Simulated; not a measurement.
**Bi2S2O (P4/nmm): a band-gap study from r2SCAN to G0W0 at the band limit**

The study climbs from cheap functionals to G0W0 on Bi2S2O (P4/nmm) and then asks what each convergence step is worth.

Calculated with an electronic-structure code; density functionals, hybrids, G0W0, plane waves, PAW.

### Step 1. Starting point

The structure is tetragonal, space group P4/nmm (No. 129). Conventional cell: a = 3.954 Å, b = 3.954 Å, c = 14.051 Å, α = 90.00°, β = 90.00°, γ = 90.00°. Bi has 5 S at 2.52 to 2.82 Å nearest. Nearest to Bi lie 4 O at 2.34 Å and 4 S at 3.12 Å. Nearest to S lie 4 Bi at 2.82 Å. Nearest to S lie 5 Bi at 2.52 to 3.12 Å. Nearest to O lie 4 Bi at 2.34 Å. Farther neighbours and most contacts between anions are not listed.

Coordinates:

```cif
data_structure
_symmetry_space_group_name_H-M 'P4/nmm:1'
_symmetry_Int_Tables_number 129
_cell_length_a 3.9541
_cell_length_b 3.9541
_cell_length_c 14.0506
_cell_angle_alpha 90.000
_cell_angle_beta 90.000
_cell_angle_gamma 90.000
_cell_volume 219.68
loop_
_atom_site_label
_atom_site_type_symbol
_atom_site_symmetry_multiplicity
_atom_site_Wyckoff_symbol
_atom_site_fract_x
_atom_site_fract_y
_atom_site_fract_z
_atom_site_occupancy
Bi1 Bi 2 c 0.00000 0.50000 0.86650 1
Bi2 Bi 2 c 0.50000 0.00000 0.58909 1
S1 S 2 c 0.50000 0.00000 0.89431 1
S2 S 2 c 0.00000 0.50000 0.68749 1
O1 O 2 b 0.00000 0.00000 0.50000 1
```

The cell and positions are those that the Materials Project relaxed with its own functionals (PBE, PBE+U or r2SCAN), kept fixed. Spin-orbit coupling is left out unless a step names it. The default PAW set here is soft_2. Its files were made with PBE.

### Step 2. r2SCAN bands

The cheap functional maps the bands first; the places of the edges decide which points the dearer methods must see.

This step: DFT, r2SCAN, plane waves, PAW.

input.yaml

```yaml
crystal:
  lattice:
    - [3.95410139, 0.0, 0.0]
    - [0.0, 3.95410139, 0.0]
    - [0.0, 0.0, 14.05057958]
  atoms:
    - { symbol: Bi, position: [0.0, 0.5, 0.86649583] }
    - { symbol: Bi, position: [0.5, 0.0, 0.13350417] }
    - { symbol: Bi, position: [0.5, 0.0, 0.58909314] }
    - { symbol: Bi, position: [0.0, 0.5, 0.41090686] }
    - { symbol: S, position: [0.5, 0.0, 0.89431341] }
    - { symbol: S, position: [0.0, 0.5, 0.10568659] }
    - { symbol: S, position: [0.0, 0.5, 0.68748752] }
    - { symbol: S, position: [0.5, 0.0, 0.31251248] }
    - { symbol: O, position: [0.0, 0.0, 0.5] }
    - { symbol: O, position: [0.5, 0.5, 0.5] }
kpoints:
  mp_grid: { grid: [6, 6, 2] }
  band_path:
    path:
      - [[0.0, 0.0, 0.0], [0.0, 0.5, 0.0], [0.5, 0.5, 0.0], [0.0, 0.0, 0.0], [0.0, 0.0, 0.5], [0.0, 0.5, 0.5], [0.5, 0.5, 0.5], [0.0, 0.0, 0.5]]
      - [[0.0, 0.5, 0.0], [0.0, 0.5, 0.5]]
      - [[0.5, 0.5, 0.0], [0.5, 0.5, 0.5]]
    npoints: 10
hamiltonian:
  xc: r2scan
scf:
  occupations: { method: fermi_dirac, width: 0.02 }
  n_extra_bands: 7
output:
  eigenvalues: true
  write_density: true
  write_potential: true
  elf: true
  volumetric_format: npy
```

Run with:

```
> dft run input.yaml --threads 3 --pin off --max-ram 92160MiB --backend cuda --events-out ev --progress --plain --runs-dir out --devices 1 --max-vram 13GiB
```

Numbers of over 12 decimals in the logs are rounded to 6 here.

Log:

```text
scf.n_extra_bands = 7 over 48 filled bands (N_el = 96.0): the run solves 55 bands
GPUs: using 1 of 1 available (devices: 1).
Engine: dft, x86_64-unknown-linux-gnu
Pseudopotentials: kind: paw
Pseudopotential: Bi, paw, valence charge 15, recommended cutoff 500 eV (meta_gga), Bi.paw
Pseudopotential: S, paw, valence charge 6, recommended cutoff 500 eV (meta_gga), S.paw
Pseudopotential: O, paw, valence charge 6, recommended cutoff 500 eV (meta_gga), O.paw
Functional definition: r2SCAN
  parameter k0 = 0.174
  parameter k1 = 0.065
  parameter a1 = 4.9479
  exchange = r2scan_x(k0 = k0, k1 = k1, a1 = a1)
  correlation = r2scan_c
device memory: the entry about to start is reckoned to put 4.5 GiB on a device that reports 63.0 GiB free (of which the cap on the GPU budget leaves the run 13.0 GiB)
GPU FFT provider: cuFFT
GPU libraries: cuBLAS 13.8.2, cuFFT 12.4.0, cuSOLVER 12.3.4
Crystal: 10 atoms, lattice volume = 219.680 Å³
Basis set: ecut = 500 eV, 5587 PW (Γ), exchange–correlation on 120×120×432 points (64 copies of the dense FFT grid, shifted against one another)
Bands: 55, of which v1, the nominal top of the filled ones, is band 48 counted from 1 (47 counted from 0)
Symmetry: 16 space group operations
Space group: P4/nmm (ITA 129), of the structure as read, at distance tolerance 6.0e-5 Å
k-points: 20 of 72
Non-local potential: Bi, projectors of the file, l = 0: 2, l = 1: 2, l = 2: 2, l = 3: 2
Non-local potential: S, projectors of the file, l = 0: 2, l = 1: 2, l = 2: 2
Non-local potential: O, projectors of the file, l = 0: 2, l = 1: 2, l = 2: 1
PAW form: soft (Blöchl's): semilocal exchange-correlation on the pseudo side does not see the compensation charge
PAW frozen core: Bi, regenerated for the run's functional (the file was generated under x = pbe(κ = 0.804, μ = 0.219515), c = pbe(β = 0.066725))
PAW frozen core: S, regenerated for the run's functional (the file was generated under x = pbe(κ = 0.804, μ = 0.219515), c = pbe(β = 0.066725))
PAW frozen core: O, regenerated for the run's functional (the file was generated under x = pbe(κ = 0.804, μ = 0.219515), c = pbe(β = 0.066725))
PAW one-centre angular grid: Bi, 590 points (default); XC on 160 Gauss nodes
PAW one-centre angular grid: S, 302 points (default); XC on 160 Gauss nodes
PAW one-centre angular grid: O, 302 points (default); XC on 160 Gauss nodes
Initial density: superposition of atomic densities (neutral atoms: chi_scale 0, normalization atom), corrected by the library's trained network
Initial wavefunctions: pseudopotential atomic-orbital guess
GPU buffer pool allocated for 97200 grid points (all kernels)
GPU transforms: local potential and band sums: pruned to the plane-wave sphere, on 30×30×108
Functional: x = r2scan, c = r2scan; τ floored in thin density (d = 2e-4 eV/Å³)
SCF iter   1: F=—  HF=-54406.787572 eV  |F-HF|=—  |Δ(HF+E_count)|=         —  Δρ=6.10e-3  dr2=9.11e-2  dr2_τ=1.33e-1  ethr=1.77e-3  ⟨swp⟩=6.7  Hψ=4401  notcnv=0
preconditioner: auto → Resta (q_TF=auto, 2.377 Å⁻¹)  ε∞=3.1  [insulator: Δε(μ)=1.176 eV  Ē_g=16.839 eV  σ=0.020 eV  W_gap=1.00  n_scr=50 (ndim 8)  ℏωp=24.5 eV  f_vac=0.003  D(μ)=0.00/eV (n_scr^D=0)  ε∞_Penn≈3.1]
SCF iter   2: F=—  HF=-54406.880321 eV  |F-HF|=—  |Δ(HF+E_count)|=   9.27e-2  Δρ=3.56e-3  dr2=1.79e-2  dr2_τ=2.34e-3  ethr=9.49e-5  ⟨swp⟩=2.8  Hψ=1981  notcnv=0  defer=45
SCF iter   3: F=—  HF=-54406.880608 eV  |F-HF|=—  |Δ(HF+E_count)|=   2.87e-4  Δρ=1.70e-3  dr2=4.66e-3  dr2_τ=2.05e-4  ethr=1.86e-5  ⟨swp⟩=2.0  Hψ=1292  notcnv=0  defer=45
SCF iter   4: F=—  HF=-54406.881037 eV  |F-HF|=—  |Δ(HF+E_count)|=   4.29e-4  Δρ=3.02e-4  dr2=6.50e-4  dr2_τ=2.59e-5  ethr=4.85e-6  ⟨swp⟩=2.0  Hψ=1552  notcnv=0  defer=45
SCF iter   5: F=—  HF=-54406.881007 eV  |F-HF|=—  |Δ(HF+E_count)|=   3.07e-5  Δρ=1.78e-4  dr2=1.12e-4  dr2_τ=5.85e-6  ethr=6.77e-7  ⟨swp⟩=2.0  Hψ=1529  notcnv=0  defer=45
SCF iter   6: F=—  HF=-54406.881015 eV  |F-HF|=—  |Δ(HF+E_count)|=   8.04e-6  Δρ=3.88e-5  dr2=2.98e-6  dr2_τ=3.43e-7  ethr=1.16e-7  ⟨swp⟩=2.0  Hψ=1405  notcnv=0  defer=45
SCF iter   7: F=—  HF=-54406.881221 eV  |F-HF|=—  |Δ(HF+E_count)|=   2.07e-4  Δρ=1.44e-5  dr2=5.33e-7  dr2_τ=2.56e-8  ethr=3.11e-9  ⟨swp⟩=2.0  Hψ=1592  notcnv=0  defer=45
SCF iter   8: F=-54406.881222 eV  HF=-54406.881222 eV  |F-HF|=1.13e-9  |Δ(HF+E_count)|=   2.81e-7  Δρ=2.54e-6  dr2=2.48e-8  dr2_τ=7.23e-10  ethr=1.04e-10  ⟨swp⟩=8.2  Hψ=3630  notcnv=0
SCF 1 converged in 8 iterations: F = -54406.881222 eV  dr2 = 2.48e-8
[...]
device memory: the entry about to start is reckoned to put 3.0 GiB on a device that reports 61.0 GiB free (of which the cap on the GPU budget leaves the run 13.0 GiB)
NSCF: frozen V_eff on 93 k-points
SCF converged after 8 iterations
Free energy (F): -54406.881222 eV
Harris-Foulkes:  -54406.881222 eV  (|F-HF|=1.13e-9)
Internal energy: -54406.881222 eV  (E = F + TS)
E sigma→0 (E₀):  -54406.881222 eV
Fermi energy:    9.020412 eV
--- Per-component energies (eV) ---
  E_band       = -483.847866
  E_kinetic    = 1976.734246
  E_local      = -8857.420681  (includes V_loc(G=0)·N_el)
  E_nonlocal   = 2467.594620
  E_hartree    = 3174.990895
  E_xc         = -1080.382712
  E_vxc        = -1217.452111  (∫ρ·V_xc dr)
  E_paw        = -45511.217341  (= ΣΔE_a)
  E_vpaw       = -1276.743079  (= ΣTr[D̂ρ^β])
  E_aug_tail   = 0.000781  (compensation charges beyond the density's cutoff)
  E_vtau       = 73.457685  (kinetic-family band-sum trace: ∫τ·v_τ [+ j·A + Jᵃ·Aᵃ] dr)
  E_ewald      = -6580.180271
  E_core_change = 2.999240  (= ΣΔE_core)
  E_smearing   = -0.000000  (= −TS)
  E_closure    = -0.000000  (closes the sum)
  Σ components = -54406.881222   (vs F -54406.881222, Δ=0.00e0)
--- Band table (eV; the first three rows and the last of 20) ---
  k-point 0: bands = [... 44 lower, 7.2772, 7.3778, 7.5252, 7.5252, 10.1767, 10.9637, 12.5717, 12.8006, ... 3 higher]
  k-point 1: bands = [... 44 lower, 7.1998, 7.3525, 7.5425, 7.5425, 10.2684, 11.0780, 12.5499, 12.8977, ... 3 higher]
  k-point 2: bands = [... 44 lower, 7.2865, 7.4109, 7.5804, 7.6056, 11.0492, 11.4175, 12.0191, 12.1969, ... 3 higher]
  k-point 19: bands = [... 44 lower, 6.7679, 6.7679, 7.2156, 7.2156, 11.8174, 11.8174, 12.4854, 12.4854, ... 3 higher]
```

Elapsed: 14 s, on 1 × NVIDIA H100 80GB HBM3 (shared by 6 runs) with 3 threads of AMD EPYC 7R13 (Zen 3), shared host; peak memory 1.3 GiB.

The column dr2 measures how far the density is from self-consistency, as an energy; F and HF (Harris–Foulkes) agree once it is small.

Numbers from this step:

```
filled bands         : 48
gap                  : 1.191 eV
valence top at       : X
conduction bottom at : X
least direct gap     : 1.191 eV
```

The gap is direct, at (0.000, 0.500, 0.000).

Electronic bands along the path, in eV, zero at the top of the highest nominally filled band:

```
    point  band 45  band 46  band 47  band 48  band 49  band 50  band 51  band 52
        Γ    -1.15    -1.05    -0.90    -0.90     1.75     2.54     4.15     4.38
  halfway    -1.03    -0.88    -0.80    -0.71     2.81     3.03     3.06     3.34
        X    -0.54    -0.54     0.00     0.00     1.19     1.19     1.64     1.64
  halfway    -1.36    -1.36    -0.94    -0.94     3.00     3.00     3.73     3.73
        M    -1.62    -1.62    -1.34    -1.34     3.21     3.21     4.27     4.27
  halfway    -1.14    -1.05    -0.50    -0.45     1.93     2.21     2.66     3.64
        Γ    -1.15    -1.05    -0.90    -0.90     1.75     2.54     4.15     4.38
  halfway    -1.22    -1.03    -0.89    -0.89     1.79     2.61     4.11     4.42
        Z    -1.22    -1.07    -0.88    -0.88     1.84     2.65     4.13     4.47
  halfway    -1.04    -0.79    -0.76    -0.62     2.67     3.09     3.12     3.31
        R    -0.56    -0.56     0.00     0.00     1.20     1.20     1.64     1.64
  halfway    -1.30    -1.30    -1.28    -1.28     3.28     3.28     3.46     3.46
        A    -1.66    -1.66    -1.21    -1.21     3.39     3.39     4.06     4.06
  halfway    -1.12    -0.97    -0.59    -0.34     1.93     2.17     2.64     3.99
        Z    -1.22    -1.07    -0.88    -0.88     1.84     2.65     4.13     4.47
jump to X    -0.54    -0.54     0.00     0.00     1.19     1.19     1.64     1.64
  halfway    -0.55    -0.55     0.00     0.00     1.19     1.19     1.64     1.64
        R    -0.56    -0.56     0.00     0.00     1.20     1.20     1.64     1.64
jump to M    -1.62    -1.62    -1.34    -1.34     3.21     3.21     4.27     4.27
  halfway    -1.64    -1.64    -1.27    -1.27     3.29     3.29     4.16     4.16
        A    -1.66    -1.66    -1.21    -1.21     3.39     3.39     4.06     4.06
```

ELF in the ac plane at fractional y = 0.000, with atoms of Bi and S and O within 0.2 Å of it. It is the smooth field of the valence electrons, not physical close to the nuclei.

Values, 24 rows by 14 columns, each cell a mean:
```
0.02 0.04 0.17 0.40 0.62 0.76 0.82 0.84 0.81 0.72 0.56 0.33 0.11 0.03
0.04 0.11 0.39 0.68 0.82 0.83 0.72 0.65 0.75 0.84 0.80 0.61 0.28 0.08
0.06 0.15 0.45 0.73 0.81 0.64 0.23 0.09 0.33 0.75 0.81 0.66 0.33 0.11
0.05 0.11 0.34 0.63 0.80 0.85 0.81 0.78 0.83 0.84 0.76 0.55 0.24 0.09
0.03 0.04 0.11 0.27 0.48 0.66 0.74 0.76 0.73 0.61 0.42 0.21 0.08 0.04
0.02 0.02 0.02 0.03 0.06 0.11 0.16 0.17 0.15 0.09 0.05 0.03 0.02 0.02
0.03 0.03 0.03 0.03 0.03 0.05 0.08 0.09 0.07 0.04 0.03 0.03 0.03 0.03
0.04 0.04 0.05 0.11 0.24 0.38 0.44 0.46 0.43 0.34 0.20 0.09 0.05 0.04
0.03 0.05 0.13 0.32 0.46 0.48 0.41 0.38 0.43 0.49 0.43 0.26 0.09 0.04
0.15 0.12 0.17 0.33 0.44 0.27 0.13 0.23 0.14 0.35 0.44 0.28 0.14 0.13
0.70 0.65 0.44 0.27 0.32 0.34 0.25 0.23 0.27 0.36 0.29 0.30 0.53 0.67
0.52 0.71 0.79 0.55 0.24 0.22 0.29 0.31 0.27 0.20 0.30 0.65 0.80 0.66
0.67 0.76 0.75 0.54 0.22 0.07 0.06 0.06 0.05 0.09 0.30 0.62 0.77 0.73
0.53 0.47 0.30 0.14 0.07 0.09 0.13 0.15 0.12 0.08 0.08 0.18 0.36 0.49
0.06 0.06 0.10 0.26 0.47 0.64 0.70 0.71 0.69 0.59 0.41 0.20 0.08 0.06
0.04 0.12 0.45 0.74 0.85 0.82 0.63 0.52 0.69 0.85 0.84 0.68 0.32 0.09
0.05 0.20 0.61 0.81 0.86 0.69 0.24 0.08 0.35 0.79 0.86 0.77 0.48 0.14
0.03 0.13 0.42 0.65 0.75 0.78 0.74 0.70 0.75 0.78 0.73 0.60 0.32 0.09
0.02 0.05 0.14 0.27 0.39 0.46 0.50 0.50 0.49 0.44 0.36 0.24 0.10 0.04
0.04 0.06 0.15 0.27 0.36 0.37 0.31 0.29 0.33 0.38 0.34 0.24 0.11 0.05
0.06 0.09 0.22 0.37 0.43 0.25 0.12 0.23 0.13 0.33 0.44 0.33 0.17 0.08
0.05 0.08 0.19 0.35 0.45 0.41 0.29 0.24 0.31 0.44 0.43 0.31 0.14 0.07
0.03 0.04 0.08 0.20 0.34 0.43 0.48 0.49 0.47 0.41 0.30 0.16 0.06 0.04
0.01 0.02 0.03 0.06 0.11 0.17 0.21 0.22 0.20 0.15 0.09 0.05 0.02 0.02
```
Columns run along a (4.0 Å), rows up along c (14.1 Å). Atoms in or near the plane, at fractional coordinates: Bi at (0.50, 0.13), Bi at (0.50, 0.59), S at (0.50, 0.89), S at (0.50, 0.31), O at (0.00, 0.50).

Valence density in the ac plane at fractional y = 0.000, with atoms of Bi and S and O within 0.2 Å of it. It is the smooth field of the valence electrons, not physical close to the nuclei.

Ten steps, logarithmic in the rise over the least value, from '0' (0.0 e/Å³) to '9' (7.4 e/Å³), each cell a mean:
```
00012334332100
01134555554210
11235543554321
01134555543211
00011223221100
00000000000000
00000000000000
00011233221100
00124677764210
11246899985321
65445789875445
98643344433579
88632111112468
43211111111233
11112333332111
01234555554310
01235543554310
00124555543210
00112344432100
00124678764210
11246899985311
11235788874311
00012344432100
00001112110000
```
Columns run along a (4.0 Å), rows up along c (14.1 Å). Atoms in or near the plane, at fractional coordinates: Bi at (0.50, 0.13), Bi at (0.50, 0.59), S at (0.50, 0.89), S at (0.50, 0.31), O at (0.00, 0.50).

### Step 3. LDA

Another semilocal functional, at almost no cost, to see the spread among them.

This step: DFT, LDA, plane waves, PAW.

Changes to input.yaml since step 2:

```diff
@@ -20,10 +20,13 @@
     path:
-      - [[0.0, 0.0, 0.0], [0.0, 0.5, 0.0], [0.5, 0.5, 0.0], [0.0, 0.0, 0.0], [0.0, 0.0, 0.5], [0.0, 0.5, 0.5], [0.5, 0.5, 0.5], [0.0, 0.0, 0.5]]
-      - [[0.0, 0.5, 0.0], [0.0, 0.5, 0.5]]
-      - [[0.5, 0.5, 0.0], [0.5, 0.5, 0.5]]
-    npoints: 10
+      - [0.0, 0.0, 0.0]
+      - [0.0, 0.5, 0.0]
+      - [0.5, 0.5, 0.0]
+      - [0.0, 0.0, 0.5]
+      - [0.0, 0.5, 0.5]
+      - [0.5, 0.5, 0.5]
+    npoints: 1
 hamiltonian:
-  xc: r2scan
+  xc: lda
 scf:
-  occupations: { method: fermi_dirac, width: 0.02 }
+  occupations: { method: fixed }
   n_extra_bands: 7
@@ -31,5 +34 @@
   eigenvalues: true
-  write_density: true
-  write_potential: true
-  elf: true
-  volumetric_format: npy
```

Log:

```text
[...]
GPUs: using 1 of 1 available (devices: 1).
[...]
GPU FFT provider: cuFFT
GPU libraries: cuBLAS 13.8.2, cuFFT 12.4.0, cuSOLVER 12.3.4
Crystal: 10 atoms, lattice volume = 219.680 Å³
Basis set: ecut = 420 eV, 4319 PW (Γ)
Bands: 55, of which v1, the nominal top of the filled ones, is band 48 counted from 1 (47 counted from 0)
Symmetry: 16 space group operations
[...]
k-points: 20 of 72
[...]
--- Band table (eV; the first three rows and the last of 20) ---
  k-point 0: bands = [... 44 lower, 7.2661, 7.3322, 7.4957, 7.4957, 9.5745, 10.2921, 12.0289, 12.1905, ... 3 higher]
  k-point 1: bands = [... 44 lower, 7.1331, 7.3627, 7.5142, 7.5142, 9.6823, 10.4140, 11.9630, 12.2707, ... 3 higher]
  k-point 2: bands = [... 44 lower, 7.2382, 7.3443, 7.5410, 7.5521, 10.4798, 10.7697, 11.4697, 11.6768, ... 3 higher]
  k-point 19: bands = [... 44 lower, 6.7456, 6.7456, 7.2198, 7.2198, 11.2373, 11.2373, 11.8703, 11.8703, ... 3 higher]
[key lines of the parts left out:]
SCF converged after 8 iterations
Free energy (F): -52933.951263 eV
Fermi energy:    8.230795 eV
```

Elapsed: 3.2 s, on 1 × NVIDIA H100 80GB HBM3 (shared by 6 runs) with 3 threads; peak memory 0.94 GiB.

Numbers from this step:

```yaml
gap: 0.9161 eV
valence_top_at: X
conduction_bottom_at: X
least_direct_gap: 0.9161 eV
```

The gap stands −0.28 eV against r2SCAN.

### Step 4. r2SCAN+SOC

Spin-orbit coupling can split or shift the edges; a non-collinear run measures by how much.

This step: DFT, r2SCAN with spin-orbit coupling, plane waves, PAW.

Changes to input.yaml since step 3:

```diff
@@ -28,6 +28,9 @@
 hamiltonian:
-  xc: lda
+  xc: r2scan
 scf:
-  occupations: { method: fixed }
-  n_extra_bands: 7
+  occupations: { method: fermi_dirac, width: 0.02 }
+  n_extra_bands: 14
+magnetization:
+  noncollinear: true
+  spin_orbit: true
 output:
```

Log:

```text
[...]
GPUs: using 1 of 1 available (devices: 1).
[...]
non-collinear run that drives no moment, with spin-orbit: no starting moment large enough to seed its density (crystal.atoms[].spin), no starting occupations that ask for one, no magnetisation constraint and no magnetic field, so the semilocal B_xc is pinned to zero
[...]
GPU FFT provider: cuFFT
[...]
k-point 0: bands = [... 92 lower, 7.3644, 7.3644, 7.4597, 7.4597, 9.7827, 9.7827, 10.3576, 10.3576, ... 10 higher]
  k-point 1: bands = [... 92 lower, 7.3964, 7.3964, 7.4779, 7.4779, 9.8534, 9.8534, 10.4199, 10.4199, ... 10 higher]
  k-point 2: bands = [... 92 lower, 7.4532, 7.4532, 7.5306, 7.5306, 10.5253, 10.5253, 10.7381, 10.7381, ... 10 higher]
  k-point 19: bands = [... 92 lower, 7.1900, 7.1900, 7.1900, 7.1900, 11.3354, 11.3354, 11.3354, 11.3354, ... 10 higher]
[key lines of the parts left out:]
SCF converged after 10 iterations
Magnetization: |M| = 0.0000 μB,  M = (+0.0000, +0.0000, +0.0000) μB
Free energy (F): -54269.493038 eV
Fermi energy:    8.730506 eV
```

Elapsed: 13 s, on 1 × NVIDIA H100 80GB HBM3 (shared by 6 runs) with 3 threads; peak memory 1.4 GiB; 25 s of CPU time.

This step gave:

```yaml
gap: 0.6350 eV
valence_top_at: R
conduction_bottom_at: X
least_direct_gap: 0.6356 eV
```

The gap stands −0.56 eV against r2SCAN, and the valence top moves to (0.000, 0.500, 0.500).

### Step 5. HSE06

The screened hybrid is the usual rung above semilocal functionals: a quarter of exact exchange, cut off beyond a few ångström.

This step: DFT, HSE06, plane waves, PAW.

Changes to input.yaml since step 4:

```diff
@@ -17,3 +17,3 @@
 kpoints:
-  mp_grid: { grid: [6, 6, 2] }
+  mp_grid: { grid: [4, 4, 2] }
   band_path:
@@ -28,9 +28,6 @@
 hamiltonian:
-  xc: r2scan
+  xc: hse06
 scf:
-  occupations: { method: fermi_dirac, width: 0.02 }
-  n_extra_bands: 14
-magnetization:
-  noncollinear: true
-  spin_orbit: true
+  occupations: { method: fixed }
+  n_extra_bands: 7
 output:
```

Log:

```text
[...]
GPUs: using 1 of 1 available (devices: 1).
[...]
davidson cushion auto → on  (no smearing: the cushion is to keep the highest requested band from converging to the state above it; pin scf.eigensolver.cushion to override)
[...]
GPU FFT provider: cuFFT
GPU libraries: cuBLAS 13.8.2, cuFFT 12.4.0, cuSOLVER 12.3.4
Crystal: 10 atoms, lattice volume = 219.680 Å³
Basis set: ecut = 420 eV, 4319 PW (Γ)
[...]
Fermi energy:    8.232623 eV
[...]
--- Band table (eV; the first three rows and the last of 12) ---
  k-point 0: bands = [... 44 lower, 6.8592, 7.0575, 7.1036, 7.1036, 10.2817, 11.0704, 12.8211, 13.0181, ... 3 higher]
  k-point 1: bands = [... 44 lower, 6.8362, 6.9437, 7.1257, 7.1257, 10.3836, 11.2013, 12.7639, 13.0665, ... 3 higher]
  k-point 2: bands = [... 44 lower, 6.9830, 7.1664, 7.2219, 7.3186, 11.3463, 11.6355, 11.6389, 11.9073, ... 3 higher]
  k-point 11: bands = [... 44 lower, 6.2426, 6.2426, 6.8213, 6.8213, 11.9466, 11.9466, 12.6756, 12.6756, ... 3 higher]
[key lines of the parts left out:]
Free energy (F): -54346.818062 eV
```

Elapsed: 34 s, on 1 × NVIDIA H100 80GB HBM3 (shared by 6 runs) with 3 threads; peak memory 1.6 GiB.

Numbers from this step:

| Quantity | Value |
| --- | --- |
| gap | 1.387 eV |
| valence top at | X |
| conduction bottom at | X |
| least direct gap | 1.387 eV |

The gap stands +0.20 eV against r2SCAN.

(Continued in part 2 of 3.)

[Paths, hosts, dates, memory and timing lines, banners, echoed tables and standing remarks are left out of the program output.]

[Logs are printed without paths, hosts, clocks, repeated set-up lines and the standing remarks that a program may print on its own settings, such as how far it seeks lower states.]

[Runs of the session that timed out or met a known fault of the program may be left out.]

[Cells called generated may have been cut or substituted from an entry of the Crystallography Open Database or the Materials Project.]

[Hosts, paths, dates, database ids (printed as entryN), source tags and the programs' standing remarks are cut or masked in the printed files.]
